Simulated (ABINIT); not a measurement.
# Mo (Im-3m): electron-phonon coupling

Aim: phonons of metallic Mo (Im-3m) and how strongly they couple to the electrons.

Program: ABINIT 10.8.3. Level of theory: DFT PBE, scalar-relativistic, plane waves, PseudoDojo norm-conserving pseudopotentials. Results are calculated unless marked as measured.

This is a report of a sequence of runs, with most program output left out.

## Step 1: The structure

Symmetry: Im-3m, No. 229, cubic system. The conventional cell has a = 3.147 Å, b = 3.147 Å, c = 3.147 Å, α = 90.00°, β = 90.00°, γ = 90.00°. Mo has 8 Mo at 2.73 Å nearest.

As a file:

```cif
data_structure
_symmetry_space_group_name_H-M 'Im-3m'
_symmetry_Int_Tables_number 229
_cell_length_a 3.1468
_cell_length_b 3.1468
_cell_length_c 3.1468
_cell_angle_alpha 90.000
_cell_angle_beta 90.000
_cell_angle_gamma 90.000
_cell_volume 31.16
loop_
_atom_site_label
_atom_site_type_symbol
_atom_site_symmetry_multiplicity
_atom_site_Wyckoff_symbol
_atom_site_fract_x
_atom_site_fract_y
_atom_site_fract_z
_atom_site_occupancy
Mo1 Mo 2 a 0.00000 0.00000 0.00000 1
```

## Step 2: A first look

A first run with smearing and empty bands tells whether the crystal has a gap, which decides between fixed occupations and smearing later on.

probe.abi reads:

```
# ground state
tolvrs 1.0d-08
prtden 1
prtwf 1

# basis, mesh and filling
ecut 36.0
ngkpt 8 8 8
nshiftk 1
shiftk 0.0 0.0 0.0
istwfk *1
occopt 7
tsmear 0.005
nband 13
nstep 100
diemac 9.0
prtebands 0
prtgsr 0

# cell and atoms
acell 5.149947249 5.149947249 5.149947249
rprim 
    -0.5773502692 0.5773502692 0.5773502692
    0.5773502692 -0.5773502692 0.5773502692
    0.5773502692 0.5773502692 -0.5773502692
ntypat 1
znucl 42
natom 1
typat 1
xred 
    0.0 0.0 0.0
pp_dirpath "./pseudo"
pseudos "Mo.upf"
```

Command:

```console
$ OMP_NUM_THREADS=1 mpirun -n 8 abinit probe.abi > probe.log
```

Wall time 2.7 s (8 MPI ranks of Arm Neoverse V2, shared host); 21 s of CPU time.

Numbers from this step:

```yaml
volume_per_atom: 15.58 Å³
pressure: 3.776 GPa
gap_on_the_k_mesh: 0 eV
```

No gap opens on this mesh, so smearing is kept; the printed pressure holds the stress of the finite basis too.

## Step 3: Relaxing the cell and atoms

The harmonic expansion needs vanishing forces, and a free crystal bears no stress, so cell and atoms are brought to rest. Stress is more sensitive to the basis than forces are: the last 3 Ha under the cutoff are smoothed with ecutsm, and the cutoff is raised above that of the later runs.

relax.abi reads:

```
# relaxation
ionmov 2
optcell 2
dilatmx 1.08
ntime 40
tolmxf 1.0d-05
tolvrs 1.0d-14
prtwf 0
prtden 0
chksymtnons 0

# basis, mesh and filling
ecut 44.0
ecutsm 3.0
ngkpt 12 12 12
nshiftk 1
shiftk 0.0 0.0 0.0
istwfk *1
occopt 7
tsmear 0.01
nband 13
nstep 100
diemac 1000000.0
prtebands 0
prtgsr 0

# cell and atoms
acell 5.149947249 5.149947249 5.149947249
rprim 
    -0.5773502692 0.5773502692 0.5773502692
    0.5773502692 -0.5773502692 0.5773502692
    0.5773502692 0.5773502692 -0.5773502692
ntypat 1
znucl 42
natom 1
typat 1
xred 
    0.0 0.0 0.0
pp_dirpath "./pseudo"
pseudos "Mo.upf"
```

Command:

```console
$ OMP_NUM_THREADS=1 mpirun -n 8 abinit relax.abi > relax.log
```

Wall time 20 s (8 MPI ranks); 2.6 min of CPU time.

Step by step:

```tsv
step	energy less that of the first step (eV)	largest force (eV/Å)	volume (Å³)
1	0.0000	0.0000	15.58
2	-0.0024	0.0000	15.76
3	-0.0025	0.0000	15.80
4	-0.0025	0.0000	15.80
```

```tsv
conventional cell, symmetrised	before	after	change
a (Å)	3.147	3.161	+0.5 %
b (Å)	3.147	3.161	+0.5 %
c (Å)	3.147	3.161	+0.5 %
volume (Å³/atom)	15.58	15.80	+1.4 %
```

Final coordinates:

```cif
data_structure
_symmetry_space_group_name_H-M 'P 1'
_symmetry_Int_Tables_number 1
_cell_length_a 2.7378
_cell_length_b 2.7378
_cell_length_c 2.7378
_cell_angle_alpha 109.471
_cell_angle_beta 109.471
_cell_angle_gamma 109.471
_cell_volume 15.80
loop_
_atom_site_label
_atom_site_type_symbol
_atom_site_fract_x
_atom_site_fract_y
_atom_site_fract_z
_atom_site_occupancy
Mo1 Mo 0.00000 0.00000 0.00000 1
```

Numbers from this step:

| Item | Value |
| --- | --- |
| volume per atom | 15.80 Å³ |
| pressure | 3.68e-5 GPa |

The volume changes by +1.4 % in this run and stands +1.4 % from the first cell.

## Step 4: Ground state

First-order wavefunctions inherit every error of the ground state, hence the very tight tolvrs. Smearing stays on, as the first look found no gap above 0.3 eV.

gs.abi reads:

```
# ground state
tolvrs 1.0d-16
prtden 1
prtwf 1

# basis, mesh and filling
ecut 36.0
ngkpt 12 12 12
nshiftk 1
shiftk 0.0 0.0 0.0
istwfk *1
occopt 7
tsmear 0.01
nband 13
nstep 100
diemac 1000000.0
prtebands 0
prtgsr 0

# cell and atoms
acell 5.173722897 5.173722897 5.173722897
rprim 
    -0.5773502692 0.5773502692 0.5773502692
    0.5773502692 -0.5773502692 0.5773502692
    0.5773502692 0.5773502692 -0.5773502692
ntypat 1
znucl 42
natom 1
typat 1
xred 
    0.0 0.0 0.0
pp_dirpath "./pseudo"
pseudos "Mo.upf"
```

Command:

```console
$ OMP_NUM_THREADS=1 mpirun -n 8 abinit gs.abi > gs.log
```

The job ended after 5.1 s (8 MPI ranks; 40 s of CPU time).

This step gave:

```yaml
pressure: -0.5684 GPa
```

The cell stands at -0.57 GPa: the relaxation ran with a smoothed and higher cutoff, and the difference is a stress of the finite basis.

## Step 5: Zone-centre response

At q = 0 one unit cell holds all displacements. The response is solved for single atoms along the cell's directions, and symmetry skips those that follow from others. The crystal is treated as a metal, which screens a static field, so no field response is asked.

dfpt_gamma.abi reads:

```

# common to the responses
getwfk_filepath "gso_WFK"
kptopt 2
nqpt 1
qpt 0.0 0.0 0.0
asr 0
chneut 0

# displacements
rfphon 1
rfatpol 1 1
rfdir 1 1 1
tolvrs 1.0d-10
prtwf 0
prtpot 1

# basis, mesh and filling
ecut 36.0
ngkpt 12 12 12
nshiftk 1
shiftk 0.0 0.0 0.0
istwfk *1
occopt 7
tsmear 0.01
nband 13
nstep 100
diemac 1000000.0
prtebands 0
prtgsr 0

# cell and atoms
acell 5.173722897 5.173722897 5.173722897
rprim 
    -0.5773502692 0.5773502692 0.5773502692
    0.5773502692 -0.5773502692 0.5773502692
    0.5773502692 0.5773502692 -0.5773502692
ntypat 1
znucl 42
natom 1
typat 1
xred 
    0.0 0.0 0.0
pp_dirpath "./pseudo"
pseudos "Mo.upf"
```

Command:

```console
$ OMP_NUM_THREADS=1 mpirun -n 8 abinit dfpt_gamma.abi > dfpt_gamma.log
```

Wall time 9.8 s (8 MPI ranks).

With one atom there are acoustic modes alone, which should vanish; they come out at 1.35 cm⁻¹ in size, the error that the sum rule removes later.

## Step 6: Phonons on a q mesh

Linear response treats each wavevector of the 4×4×4 mesh in the unit cell; the first-order potentials are kept for the electron-phonon matrix elements.

dfpt_q.abi reads:

```
ndtset 7

# wavevectors
qpt1 0.25 0.0 0.0
qpt2 0.5 0.0 0.0
qpt3 0.25 0.25 0.0
qpt4 0.25 0.25 0.25
qpt5 -0.25 0.25 0.25
qpt6 0.5 0.5 0.25
qpt7 0.5 0.5 0.5

# displacements
getwfk_filepath "gso_WFK"
getwfq_filepath "gso_WFK"
kptopt 3
nqpt 1
rfphon 1
rfatpol 1 1
rfdir 1 1 1
tolvrs 1.0d-10
prtwf 0
prtpot 1

# basis, mesh and filling
ecut 36.0
ngkpt 12 12 12
nshiftk 1
shiftk 0.0 0.0 0.0
istwfk *1
occopt 7
tsmear 0.01
nband 13
nstep 100
diemac 1000000.0
prtebands 0
prtgsr 0

# cell and atoms
acell 5.173722897 5.173722897 5.173722897
rprim 
    -0.5773502692 0.5773502692 0.5773502692
    0.5773502692 -0.5773502692 0.5773502692
    0.5773502692 0.5773502692 -0.5773502692
ntypat 1
znucl 42
natom 1
typat 1
xred 
    0.0 0.0 0.0
pp_dirpath "./pseudo"
pseudos "Mo.upf"
```

Command:

```console
$ OMP_NUM_THREADS=1 mpirun -n 8 abinit dfpt_q.abi > dfpt_q.log
```

Run time: 13 min. Hardware: 8 MPI ranks; 1.7 h of CPU time.

Read from the output:

```
lowest mode on the q mesh (acoustic ones at the zone centre apart) : 114 cm⁻¹
```

Frequencies (cm⁻¹) before the sum rule at the irreducible wavevectors but Γ, which is solved apart; negative means imaginary. Frequencies by wavevector:

```tsv
q (fractions)	star	mode 1	mode 2	mode 3
0.25 0 0	12	114	132.9	195.3
0.5 0 0	6	149.5	198.3	263.3
0.25 0.25 0	24	185.6	198.8	235
0.25 0.25 0.25	2	211	211	211
-0.25 0.25 0.25	6	146.9	146.9	240.9
0.5 0.5 0.25	12	174.8	221.3	234.4
0.5 0.5 0.5	1	189.6	189.6	189.6
```

## Step 7: Interpolated phonon bands

anaddb transforms the dynamical matrices to force constants and back along the path; points of the mesh come back as solved, but for the sum rule and, in polar crystals, the LO-TO term at Γ; the rest is interpolation.

anaddb.abi reads:

```
ddb_filepath "all_DDB"
output_file "anaddb.abo"
outdata_prefix "anaddb"
ifcflag 1
ngqpt 4 4 4
nqshft 1
q1shft 0.0 0.0 0.0
asr 1
chneut 0
dipdip 0
dipquad 0
quadquad 0
enunit 0
eivec 0
nph1l 62
qph1l 
    0.0 0.0 0.0 1.0
    0.05 -0.05 0.05 1.0
    0.1 -0.1 0.1 1.0
    0.15 -0.15 0.15 1.0
    0.2 -0.2 0.2 1.0
    0.25 -0.25 0.25 1.0
    0.3 -0.3 0.3 1.0
    0.35 -0.35 0.35 1.0
    0.4 -0.4 0.4 1.0
    0.45 -0.45 0.45 1.0
    0.5 -0.5 0.5 1.0
    0.45 -0.45 0.5 1.0
    0.4 -0.4 0.5 1.0
    0.35 -0.35 0.5 1.0
    0.3 -0.3 0.5 1.0
    0.25 -0.25 0.5 1.0
    0.2 -0.2 0.5 1.0
    0.15 -0.15 0.5 1.0
    0.1 -0.1 0.5 1.0
    0.05 -0.05 0.5 1.0
    0.0 0.0 0.5 1.0
    0.0 0.0 0.45 1.0
    0.0 0.0 0.4 1.0
    0.0 0.0 0.35 1.0
    0.0 0.0 0.3 1.0
    0.0 0.0 0.25 1.0
    0.0 0.0 0.2 1.0
    0.0 0.0 0.15 1.0
    0.0 0.0 0.1 1.0
    0.0 0.0 0.05 1.0
    0.0 0.0 0.0 1.0
    0.025 0.025 0.025 1.0
    0.05 0.05 0.05 1.0
    0.075 0.075 0.075 1.0
    0.1 0.1 0.1 1.0
    0.125 0.125 0.125 1.0
    0.15 0.15 0.15 1.0
    0.175 0.175 0.175 1.0
    0.2 0.2 0.2 1.0
    0.225 0.225 0.225 1.0
    0.25 0.25 0.25 1.0
    0.275 0.175 0.275 1.0
    0.3 0.1 0.3 1.0
    0.325 0.025 0.325 1.0
    0.35 -0.05 0.35 1.0
    0.375 -0.125 0.375 1.0
    0.4 -0.2 0.4 1.0
    0.425 -0.275 0.425 1.0
    0.45 -0.35 0.45 1.0
    0.475 -0.425 0.475 1.0
    0.5 -0.5 0.5 1.0
    0.25 0.25 0.25 1.0
    0.225 0.225 0.275 1.0
    0.2 0.2 0.3 1.0
    0.175 0.175 0.325 1.0
    0.15 0.15 0.35 1.0
    0.125 0.125 0.375 1.0
    0.1 0.1 0.4 1.0
    0.075 0.075 0.425 1.0
    0.05 0.05 0.45 1.0
    0.025 0.025 0.475 1.0
    0.0 0.0 0.5 1.0
```

mrgddb.in reads:

```
all_DDB
merged
8
dfpt_gammao_DDB
dfpt_qo_DS1_DDB
dfpt_qo_DS2_DDB
dfpt_qo_DS3_DDB
dfpt_qo_DS4_DDB
dfpt_qo_DS5_DDB
dfpt_qo_DS6_DDB
dfpt_qo_DS7_DDB
```

Command:

```console
$ mrgddb < mrgddb.in > mrgddb.log
$ OMP_NUM_THREADS=1 anaddb anaddb.abi > anaddb.log
```

Run time: 0.53 s. Hardware: 1 thread.

Read from the output:

| Property | Result |
| --- | --- |
| lowest frequency on the path | 0 cm⁻¹ |

Anaddb. The phonon branches at the labelled points (cm⁻¹):

```tsv
point	branch 1	branch 2	branch 3
Γ	0	0	0
halfway	147	147	241
H	190	190	190
halfway	175	221	234
N	150	198	263
halfway	114	133	195
Γ	0	0	0
halfway	162	162	199
P	211	211	211
halfway	209	223	223
H	190	190	190
jump to P	211	211	211
halfway	190	204	239
N	150	198	263
```

All branches are real along the path.

## Step 8: Sums over the zone

Sums over the zone need many more wavevectors than were solved, so the interpolation is sampled on a dense mesh.

anaddb.abi reads:

```
ddb_filepath "all_DDB"
output_file "anaddb.abo"
outdata_prefix "anaddb"
ifcflag 1
ngqpt 4 4 4
nqshft 1
q1shft 0.0 0.0 0.0
asr 1
chneut 0
dipdip 0
dipquad 0
quadquad 0
prtdos 2
ng2qpt 20 20 20
dosdeltae 4.5563e-06
ntemper 11
temperinc 100.0
tempermin 0.0
```

Command:

```console
$ OMP_NUM_THREADS=1 anaddb anaddb.abi > anaddb.log
```

Elapsed: 0.68 s, on 1 thread.

Numbers from this step:

```yaml
share_of_modes_beyond_3i_cm_minus1_on_the_dense_interpolated_mesh: 0
zero_point_energy_per_atom: 35.44 meV
heat_capacity_at_300_k: 23.21 J/(mol atoms K)
vibrational_entropy_at_300_k: 28.81 J/(mol atoms K)
```

Tetrahedra. The phonon density of states by wavenumber; read off at these points:

```tsv
wavenumber (cm⁻¹)	phonon density of states (1/cm⁻¹/cell)
0.0	0
10.0	1.0e-5
20.0	5.0e-5
30.0	1.9e-4
40.0	3.5e-4
50.0	6.3e-4
60.0	9.2e-4
70.0	0.00132
80.0	0.00182
90.0	0.00242
100.0	0.00319
110.0	0.00418
120.0	0.00548
130.0	0.00728
140.0	0.00996
150.0	0.0158
160.0	0.0195
170.0	0.0218
180.0	0.0253
190.0	0.0303
200.0	0.0365
202.0	0.0384
210.0	0.0268
220.0	0.0153
230.0	0.0186
240.0	0.0251
248.0	0.0316
250.0	0.0267
260.0	0.00483
270.0	0
```

Harmonic thermodynamic functions per atom, summed over the density of states scaled to three modes an atom; melting is ignored. Thermodynamic functions:

```tsv
T (K)	F_vib (meV/atom)	S (J/mol-atom/K)	C_V (J/mol-atom/K)
0	35.44	0	0
50	35.3	1.217	3.951
100	33.24	7.229	13.87
200	18.95	19.75	21.27
300	-6.46	28.81	23.21
400	-39.99	35.6	23.95
500	-79.78	40.99	24.3
600	-124.6	45.44	24.49
700	-173.7	49.22	24.61
800	-226.5	52.52	24.69
900	-282.5	55.43	24.74
1000	-341.3	58.03	24.78
```

At 300 K the heat capacity has reached 93 % of the Dulong-Petit value.

## Step 9: Levels on a dense mesh

The coupling is a sum over pairs of states at the Fermi level and needs a much denser mesh than the density does.

nscf.abi reads:

```
# bands on a dense mesh
iscf -2
getden_filepath "gso_DEN"
tolwfr 1.0d-16
nbdbuf 2
prtwf 1

# basis, mesh and filling
ecut 36.0
ngkpt 36 36 36
nshiftk 1
shiftk 0.0 0.0 0.0
istwfk *1
occopt 7
tsmear 0.01
nband 13
nstep 100
diemac 1000000.0
prtebands 0
prtgsr 0

# cell and atoms
acell 5.173722897 5.173722897 5.173722897
rprim 
    -0.5773502692 0.5773502692 0.5773502692
    0.5773502692 -0.5773502692 0.5773502692
    0.5773502692 0.5773502692 -0.5773502692
ntypat 1
znucl 42
natom 1
typat 1
xred 
    0.0 0.0 0.0
pp_dirpath "./pseudo"
pseudos "Mo.upf"
```

Command:

```console
$ OMP_NUM_THREADS=1 mpirun -n 8 abinit nscf.abi > nscf.log
```

Wall time 44 s (8 MPI ranks); 5.8 min of CPU time.

## Step 10: Electron-phonon sums

The double-delta sum over the Fermi surface is done by tetrahedra, which need no width.

eph.abi reads:

```
# electron-phonon driver
optdriver 7
eph_task 1
getwfk_filepath "nscfo_WFK"
getddb_filepath "all_DDB"
getdvdb_filepath "all_DVDB"
ddb_ngqpt 4 4 4
eph_intmeth 2
eph_fsewin 0.15
symdynmat 0
dipdip 0
dipquad 0
quadquad 0
ph_ngqpt 12 12 12
ph_nqshift 1
ph_qshift 0.0 0.0 0.0
ph_intmeth 1
ph_smear 3.0 meV
ph_ndivsm 8
ph_nqpath 6
ph_qpath 
    0.0 0.0 0.0
    0.5 -0.5 0.5
    0.0 0.0 0.5
    0.0 0.0 0.0
    0.25 0.25 0.25
    0.5 -0.5 0.5
prtphdos 0

# basis, mesh and filling
ecut 36.0
ngkpt 36 36 36
nshiftk 1
shiftk 0.0 0.0 0.0
istwfk *1
occopt 7
tsmear 0.01
nband 13
nstep 100
diemac 1000000.0
prtebands 0
prtgsr 0

# cell and atoms
acell 5.173722897 5.173722897 5.173722897
rprim 
    -0.5773502692 0.5773502692 0.5773502692
    0.5773502692 -0.5773502692 0.5773502692
    0.5773502692 0.5773502692 -0.5773502692
ntypat 1
znucl 42
natom 1
typat 1
xred 
    0.0 0.0 0.0
pp_dirpath "./pseudo"
pseudos "Mo.upf"
```

Command:

```console
$ mrgdv merge all_DVDB dfpt_gammao_POT1 dfpt_qo_DS1_POT1 dfpt_qo_DS1_POT2 dfpt_qo_DS2_POT1 dfpt_qo_DS2_POT2 dfpt_qo_DS3_POT1 dfpt_qo_DS3_POT3 dfpt_qo_DS4_POT1 dfpt_qo_DS5_POT1 dfpt_qo_DS6_POT1 dfpt_qo_DS6_POT3 dfpt_qo_DS7_POT1
$ OMP_NUM_THREADS=1 mpirun -n 8 abinit eph.abi > eph.log
```

The job ended after 2.3 min (8 MPI ranks).

This step gave:

```
electron-phonon coupling constant                   : 0.4069
density of states at the Fermi level                : 0.5857 states/eV/cell
logarithmic mean frequency weighted by the coupling : 273.1 K
```

Couplings of single modes at the solved wavevectors; frequencies and widths converted from Hartree. Mode couplings:

```tsv
q (fractions)	mode	frequency (cm⁻¹)	lambda	linewidth (GHz)
0.25 0 0	1	114	0.0356	3.17
0.25 0 0	2	132.9	0.055	6.65
0.25 0 0	3	195.3	0.1494	38.99
0.5 0 0	1	149.5	0.3818	58.37
0.5 0 0	2	198.3	0.031	8.33
0.5 0 0	3	263.3	0.3272	155.1
0.25 0.25 0	1	185.6	0.1097	25.84
0.25 0.25 0	2	198.8	0.0664	17.95
0.25 0.25 0	3	235	0.0536	20.26
0.25 0.25 0.25	1	211	0.2755	83.89
0.25 0.25 0.25	2	211	0.2755	83.89
0.25 0.25 0.25	3	211	0.2746	83.63
-0.25 0.25 0.25	1	146.9	0.2201	32.49
-0.25 0.25 0.25	2	146.9	0.2201	32.49
-0.25 0.25 0.25	3	240.9	0.1673	66.42
0.5 0.5 0.25	1	174.8	0.3411	71.3
0.5 0.5 0.25	2	221.3	0.1506	50.42
0.5 0.5 0.25	3	234.4	0.1297	48.73
0.5 0.5 0.5	1	189.6	0.1414	34.79
0.5 0.5 0.5	2	189.6	0.1414	34.78
0.5 0.5 0.5	3	189.6	0.1675	41.19
```

ω_log is not in the output file: it is worked out here from the mode couplings with the weights of the stars. The run also writes an interpolated α²F; it is smeared by 3 meV, which distorts soft spectra, and is not used here.

λ sums to 0.41 on the q mesh, where the acoustic modes at Γ count as zero; the strongest single coupling, 0.38, is that of mode 1 at q = (0.5 0 0) (the Gaussian sums give totals of 0.55 and 0.56).

## Step 11: Electron-phonon sums

The same sum with Gaussians of 0.14 eV shows how far λ hangs on the way of summing.

Edit eph.abi of step 10 so:

```diff
@@ -7,3 +7,4 @@
 ddb_ngqpt 4 4 4
-eph_intmeth 2
+eph_intmeth 1
+eph_fsmear 0.005
 eph_fsewin 0.15
```

Command:

```console
$ OMP_NUM_THREADS=1 mpirun -n 8 abinit eph.abi > eph.log
```

Elapsed: 8.1 min, on 8 MPI ranks.

Read from the output:

- electron-phonon coupling constant: 0.5489
- logarithmic mean frequency weighted by the coupling: 264.7 K

Couplings of single modes at the solved wavevectors; frequencies and widths converted from Hartree. Mode couplings:

```tsv
q (fractions)	mode	frequency (cm⁻¹)	lambda	linewidth (GHz)
0.25 0 0	1	114	0.0686	6.1
0.25 0 0	2	132.9	0.0895	10.8
0.25 0 0	3	195.3	0.1258	32.81
0.5 0 0	1	149.5	0.7508	114.8
0.5 0 0	2	198.3	0.0548	14.74
0.5 0 0	3	263.3	0.1579	74.86
0.25 0.25 0	1	185.6	0.1468	34.57
0.25 0.25 0	2	198.8	0.0888	23.98
0.25 0.25 0	3	235	0.0772	29.14
0.25 0.25 0.25	1	211	0.2331	70.98
0.25 0.25 0.25	2	211	0.2331	70.98
0.25 0.25 0.25	3	211	0.2331	70.98
-0.25 0.25 0.25	1	146.9	0.221	32.61
-0.25 0.25 0.25	2	146.9	0.221	32.61
-0.25 0.25 0.25	3	240.9	0.1816	72.11
0.5 0.5 0.25	1	174.8	0.5511	115.2
0.5 0.5 0.25	2	221.3	0.1942	65.04
0.5 0.5 0.25	3	234.4	0.1833	68.91
0.5 0.5 0.5	1	189.6	0.717	176.3
0.5 0.5 0.5	2	189.6	0.717	176.3
0.5 0.5 0.5	3	189.6	0.717	176.3
```

ω_log is not in the output file: it is worked out here from the mode couplings with the weights of the stars. The run also writes an interpolated α²F; it is smeared by 3 meV, which distorts soft spectra, and is not used here.

λ sums to 0.55 on the q mesh, where the acoustic modes at Γ count as zero, against 0.41 by tetrahedra; the strongest single coupling, 0.75, is that of mode 1 at q = (0.5 0 0).

## Step 12: Electron-phonon sums

The same sum with Gaussians of 0.27 eV shows how far λ hangs on the way of summing.

Edit eph.abi of step 11 so:

```diff
@@ -8,3 +8,3 @@
 eph_intmeth 1
-eph_fsmear 0.005
+eph_fsmear 0.01
 eph_fsewin 0.15
```

Run time: 8.1 min. Hardware: 8 MPI ranks.

Numbers from this step:

```yaml
electron_phonon_coupling_constant: 0.5634
logarithmic_mean_frequency_weighted_by_the_coupling: 263.3 K
```

Couplings of single modes at the solved wavevectors; frequencies and widths converted from Hartree. Mode couplings:

```tsv
q (fractions)	mode	frequency (cm⁻¹)	lambda	linewidth (GHz)
0.25 0 0	1	114	0.0953	8.47
0.25 0 0	2	132.9	0.1016	12.27
0.25 0 0	3	195.3	0.1199	31.28
0.5 0 0	1	149.5	0.7628	116.6
0.5 0 0	2	198.3	0.0598	16.06
0.5 0 0	3	263.3	0.1068	50.63
0.25 0.25 0	1	185.6	0.1386	32.64
0.25 0.25 0	2	198.8	0.0966	26.11
0.25 0.25 0	3	235	0.0893	33.74
0.25 0.25 0.25	1	211	0.2095	63.8
0.25 0.25 0.25	2	211	0.2095	63.8
0.25 0.25 0.25	3	211	0.2095	63.8
-0.25 0.25 0.25	1	146.9	0.2671	39.42
-0.25 0.25 0.25	2	146.9	0.2671	39.42
-0.25 0.25 0.25	3	240.9	0.1774	70.44
0.5 0.5 0.25	1	174.8	0.4783	99.97
0.5 0.5 0.25	2	221.3	0.2456	82.23
0.5 0.5 0.25	3	234.4	0.1928	72.47
0.5 0.5 0.5	1	189.6	0.7881	193.8
0.5 0.5 0.5	2	189.6	0.7881	193.8
0.5 0.5 0.5	3	189.6	0.7881	193.8
```

ω_log is not in the output file: it is worked out here from the mode couplings with the weights of the stars. The run also writes an interpolated α²F; it is smeared by 3 meV, which distorts soft spectra, and is not used here.

λ sums to 0.56 on the q mesh, where the acoustic modes at Γ count as zero, against 0.41 by tetrahedra; the strongest single coupling, 0.79, is that of mode 1 at q = (0.5 0.5 0.5).

## Step 13: The ways of summing compared

On a dense enough mesh, tetrahedra and narrow Gaussians give the same coupling.

λ by way of summing:

```tsv
Fermi-surface sums	lambda (q mesh)	ω_log (K)	CPU time (s)
tetrahedra	0.4069	273.1	1122
Gaussian 0.005 Ha	0.5489	264.7	3879
Gaussian 0.01 Ha	0.5634	263.3	3903
```

An estimate of Tc was made after this but is left out: it hangs exponentially on λ, which these sums or this cell don't settle.

On the q mesh λ spans 0.41 to 0.56, the two Gaussian sums agreeing with each other and not with the tetrahedra, so it is not settled.

## Step 14: Results

```json
{"space group after relaxation": "Im-3m", "volume per atom": "15.8 Å³", "q mesh": "4×4×4", "lowest mode on the q mesh (acoustic ones at the zone centre apart)": "114 cm⁻¹", "zero-point energy per atom": "35.4 meV", "heat capacity at 300 K": "23.2 J/(mol atoms K)", "vibrational entropy at 300 K": "28.8 J/(mol atoms K)", "electron-phonon coupling constant": "0.407", "logarithmic mean frequency weighted by the coupling": "273.1 K", "density of states at the Fermi level": "0.586 states/eV/cell", "imaginary modes on the q mesh": "none"}
```

In words: These meshes don't fix the electron-phonon coupling of Mo (Im-3m): λ on the q mesh runs from 0.41 to 0.56 with the way of summing. Mo (Im-3m) is dynamically stable on the 4×4×4 mesh; its spectrum reaches 263 cm⁻¹. The base run prints -0.57 GPa, mostly the error of a finite basis; the relaxation, with a smoothed and higher cutoff, had brought the cell to rest. These are harmonic frequencies at zero temperature: anharmonic shifts and linewidths and thermal expansion are left out. In a metal the frequencies hang on the k mesh and the smearing, most of all near Kohn anomalies.

[Host names and launcher messages were left out of these logs when they were recorded.]

[Logs are printed without paths, hosts, clocks, repeated set-up lines and the standing remarks that a program may print on its own settings, such as how far it seeks lower states.]

[Hosts, paths, dates, database ids (printed as entryN), source tags and the programs' standing remarks are cut or masked in the printed files.]
